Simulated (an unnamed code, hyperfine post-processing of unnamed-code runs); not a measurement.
# Rb2LiFeF6: paramagnetic NMR shifts, part 2 of 2

Wanted: contact shifts and dipolar anisotropies of 7Li, 19F and 87Rb in paramagnetic Rb2LiFeF6 at 330 K.

DFT, PBEsol+U, plane-wave PAW, default files, collinear spin, scalar-relativistic.

So far: The starting structure; All moments parallel.

## 3. Reversing single moments

Above the ordering point the moments are not free: their couplings set the Weiss constant, which scales every shift. Reversing one ion measures these couplings, and shows at once how much of each shift that ion sends.

File input.yaml:

```yaml
crystal:
  lattice:
    - [2.94, 1.6974097914, 9.5966666667]
    - [-2.94, 1.6974097914, 9.5966666667]
    - [0.0, -3.3948195828, 9.5966666667]
  atoms:
    - { symbol: Rb, position: [0.8724900945, 0.8724900945, 0.8724900945] }
    - { symbol: Rb, position: [0.1275099055, 0.1275099055, 0.1275099055] }
    - { symbol: Rb, position: [0.7169570352, 0.7169570352, 0.7169570352] }
    - { symbol: Rb, position: [0.2830429648, 0.2830429648, 0.2830429648] }
    - { symbol: Fe, position: [0.5, 0.5, 0.5], spin: -4.0 }
    - { symbol: Fe, position: [0.0, 0.0, 0.0], spin: 4.0 }
    - { symbol: F, position: [0.8029105407, 0.8029105407, 0.2784413015] }
    - { symbol: F, position: [0.2784413015, 0.8029105407, 0.8029105407] }
    - { symbol: F, position: [0.8029105407, 0.2784413015, 0.8029105407] }
    - { symbol: F, position: [0.7215586985, 0.1970894593, 0.1970894593] }
    - { symbol: F, position: [0.1970894593, 0.1970894593, 0.7215586985] }
    - { symbol: F, position: [0.1970894593, 0.7215586985, 0.1970894593] }
    - { symbol: F, position: [0.3908198827, 0.3908198827, 0.8423531207] }
    - { symbol: F, position: [0.8423531207, 0.3908198827, 0.3908198827] }
    - { symbol: F, position: [0.3908198827, 0.8423531207, 0.3908198827] }
    - { symbol: F, position: [0.1576468793, 0.6091801173, 0.6091801173] }
    - { symbol: F, position: [0.6091801173, 0.6091801173, 0.1576468793] }
    - { symbol: F, position: [0.6091801173, 0.1576468793, 0.6091801173] }
    - { symbol: Li, position: [0.5964251304, 0.5964251304, 0.5964251304] }
    - { symbol: Li, position: [0.4035748696, 0.4035748696, 0.4035748696] }
magnetization:
  spin_polarized: true
kpoints:
  mp_grid: { grid: [5, 5, 5] }
scf:
  lower_state_search: "off"
  occupations: { method: fermi_dirac, width: 0.02 }
hamiltonian:
  xc: pbesol
  hubbard: [{ species: Fe, l: d, u_eff: 4 }]
output:
  efg:
    contact_densities: true
    quadrupole_moments_barn: { Rb: 0.1335, Li: -0.0401 }
  forces: false
```

Started as:

```
dft run input.yaml --threads 4 --pin off --max-ram 16384MiB --backend cpu --events-out ev --progress --plain --runs-dir out
```

Log:

```text
[a pick of lines, long numbers rounded; other set-up, energy and force rows are left out]
[...]
atom   1  Rb V_zz =    +0.795014   η = 0.0000   by run symmetry: allowed   C_q = +2.5663 MHz
[...]
atom   2  Rb V_zz =    +0.795014   η = 0.0000   by run symmetry: allowed   C_q = +2.5663 MHz
[...]
atom   3  Rb V_zz =    +0.384246   η = 0.0000   by run symmetry: allowed   C_q = +1.2404 MHz
[...]
atom   4  Rb V_zz =    +0.384246   η = 0.0000   by run symmetry: allowed   C_q = +1.2404 MHz
[...]
atom   5  Fe V_zz =    -2.131957   η = 0.0000   by run symmetry: allowed
[...]
atom   6  Fe V_zz =    +0.819016   η = 0.0000   by run symmetry: allowed
[...]
atom   7  F  V_zz =    +7.361672   η = 0.0145   by run symmetry: allowed
[...]
atom   8  F  V_zz =    +7.361672   η = 0.0145   by run symmetry: allowed
[...]
atom   9  F  V_zz =    +7.361672   η = 0.0145   by run symmetry: allowed
[...]
atom  10  F  V_zz =    +7.361672   η = 0.0145   by run symmetry: allowed
[...]
atom  11  F  V_zz =    +7.361672   η = 0.0145   by run symmetry: allowed
[...]
atom  12  F  V_zz =    +7.361672   η = 0.0145   by run symmetry: allowed
[...]
atom  13  F  V_zz =    +5.726080   η = 0.2468   by run symmetry: allowed
[...]
atom  14  F  V_zz =    +5.726080   η = 0.2468   by run symmetry: allowed
[...]
atom  15  F  V_zz =    +5.726080   η = 0.2468   by run symmetry: allowed
[...]
atom  16  F  V_zz =    +5.726080   η = 0.2468   by run symmetry: allowed
[...]
atom  17  F  V_zz =    +5.726080   η = 0.2468   by run symmetry: allowed
[...]
atom  18  F  V_zz =    +5.726080   η = 0.2468   by run symmetry: allowed
[...]
atom  19  Li V_zz =    +0.056559   η = 0.0000   by run symmetry: allowed   C_q = -0.0548 MHz
[...]
atom  20  Li V_zz =    +0.056559   η = 0.0000   by run symmetry: allowed   C_q = -0.0548 MHz
[...]
Occupation matrices written to <dir>
```

Run time: 32 s. Hardware: 4 threads of Arm Neoverse V1, shared host; peak memory 1.6 GiB.

The parallel state has -31793.4127 eV at zero smearing. Each flip reverses one ion with all its periodic images. It gives an energy and, by half the change of the contact field, the share of that set of ions in each shift at 330 K (ppm; atoms of one site can get unlike shares):

```
atom reversed  energy (eV)  change (meV)   Li   F(1)   F(2)  Rb(1)  Rb(2)
          Fe5  -31793.4144          -1.6  -29    120  15800   -378   3920
          Fe6  -31793.4144          -1.6  907  16600    129    -81    259
```

In mean-field theory Θ = ΔE (S + 1) / (6 S k_B), as a plain mean over the flips, not weighted by how often each ion occurs: Θ = -4 K. Couplings between an ion and its own images are missing, and in this cell images lie no farther than 1.2 times the shortest distance between magnetic ions, so couplings that may matter are lost and this Θ is not relied on. Θ = 0 is used for the shifts.

## 4. Cost against result

Spin transfer to the ligands hangs on how far the functional delocalises the open shell, so other levels show how much the fields depend on it.

Contact fields (T) with all moments parallel; times on 4 threads of Arm Neoverse V1, shared host.

```
              level  moment (μB)  time     Li  F(1)  F(2)    Rb(1)  Rb(2)
  PBEsol +U Fe 4 eV        10.00  55 s  0.185  3.52  3.36  -0.0965  0.880
   LDA +U Fe 5.3 eV        10.00  32 s  0.169  3.19  3.05  -0.0931  0.847
PBEsol +U Fe 5.3 eV        10.00  31 s  0.177  3.38  3.25  -0.0793  0.842
```

## 5. From fields to shifts

The shift is δ = B · g μB (S + 1) / (3 k_B (T − Θ)) with g = 2; at 330 K and Θ = 0 K one tesla gives 4749 ppm. The anisotropy is a sum over point dipoles on the Fe ions, scaled alike; on atoms bound to Fe, spin in their own p shell adds an anisotropy that this leaves out.

```
 site  nucleus  δ_iso (ppm)  reduced anisotropy (ppm)  asymmetry
   Li      7Li          878                      1720       0.00
 F(1)      19F        16700                      5940       0.03
 F(2)      19F        16000                      5750       0.00
Rb(1)     87Rb         -458                      -103       0.00
Rb(2)     87Rb         4180                      -399       0.00
```

The reduced anisotropy is δ_zz − δ_iso, with zz the principal value farthest from δ_iso. The Weiss constant adds its own doubt: exchange couplings from semilocal functionals with a U can miss even their sign, and a Θ lower by 100 K would lower every shift by 23 %.

7Li MAS at 9.4 T (155.6 MHz), 20 kHz, 330 K; contact and dipolar shift alone, no orbital or quadrupolar part; lines under 1.5 % of the strongest are left out. Lines of the NMR spectrum (strongest = 100):

```
position (ppm)      label  intensity
        -279.3      Li -9        3.2
        -150.7      Li -8         10
         -22.1      Li -7         37
         106.4      Li -6         91
         235.0      Li -5        100
         363.6      Li -4         69
         492.2      Li -3         45
         620.7      Li -2         19
         749.3      Li -1         30
         877.9  Li centre         44
        1006.5      Li +1         31
        1135.0      Li +2         22
        1263.6      Li +3         28
        1392.2      Li +4         28
        1520.7      Li +5         19
        1649.3      Li +6         32
        1777.9      Li +7         15
        1906.5      Li +8         21
        2035.0      Li +9         23
        2163.6     Li +10         26
        2292.2     Li +11         22
        2420.8     Li +12         14
        2549.3     Li +13        7.9
        2677.9     Li +14        3.7
```

87Rb MAS at 9.4 T (131.4 MHz), 20 kHz, 330 K; contact and dipolar shift alone, no orbital or quadrupolar part; lines under 1.5 % of the strongest are left out. NMR lines, with heights relative to the strongest:

```
position (ppm)         label  intensity
        -610.5      Rb(1) -1        2.8
        -458.3  Rb(1) centre        100
        -306.1      Rb(1) +1        3.5
        3720.8      Rb(2) -3        2.1
        3872.9      Rb(2) -2         11
        4025.1      Rb(2) -1         14
        4177.3  Rb(2) centre         40
        4329.5      Rb(2) +1         34
        4481.6      Rb(2) +2        4.6
```

## 6. Summary of results

| Quantity | Value |
| --- | --- |
| spin of Fe | 2.50 |
| Weiss constant, mean field (rough, not used) | -4 K |
| 7Li contact shift at 330 K, Θ = 0 K | 878 ppm |
| 19F contact shift at 330 K, Θ = 0 K | 16700, 16000 ppm |
| 87Rb contact shift at 330 K, Θ = 0 K | -458, 4180 ppm |

What this shows: At 330 K the Fe moments shift 7Li on Li by 878 ppm, 19F on F(1) by 16700 ppm, 19F on F(2) by 16000 ppm, 87Rb on Rb(1) by -458 ppm and 87Rb on Rb(2) by 4180 ppm, scaled with a pure Curie law. No measured Weiss constant is at hand, and the one from single flips is too rough to scale with, so the shifts are given for a pure Curie law; each 30 K of Θ would move them by about 9 %. Over the levels shown that keep the moment, the field at Li runs from 0.169 T (LDA +U Fe 5.3 eV) to 0.185 T (PBEsol +U Fe 4 eV). 1 further run of this session (trial settings, or flips that did not finish) is not shown. All this holds only well above the ordering temperature and the strongest exchange, neither of which is computed. The orbital (chemical) shift and the pseudocontact shift from g anisotropy are not included. For anions bound to the magnetic ion the point-dipole anisotropy lacks the spin in their own p orbitals, and their lines are broad and relax fast. On F(1) and F(2) total and valence fields differ by over a quarter of the total (by up to 0.51 times the total); that core part hangs on the functional and on the program's treatment of the cores, and where it exceeds the total neither size nor sign of the shift is settled. The dipole sum is for a spherical crystallite; bulk susceptibility, which broadens real lines, and quadrupolar couplings are left out.

[Logs are printed without paths, hosts, clocks, repeated set-up lines and the standing remarks that a program may print on its own settings, such as how far it seeks lower states.]

[Hosts, paths, dates, database ids (printed as entryN), source tags and the programs' standing remarks are cut or masked in the printed files.]
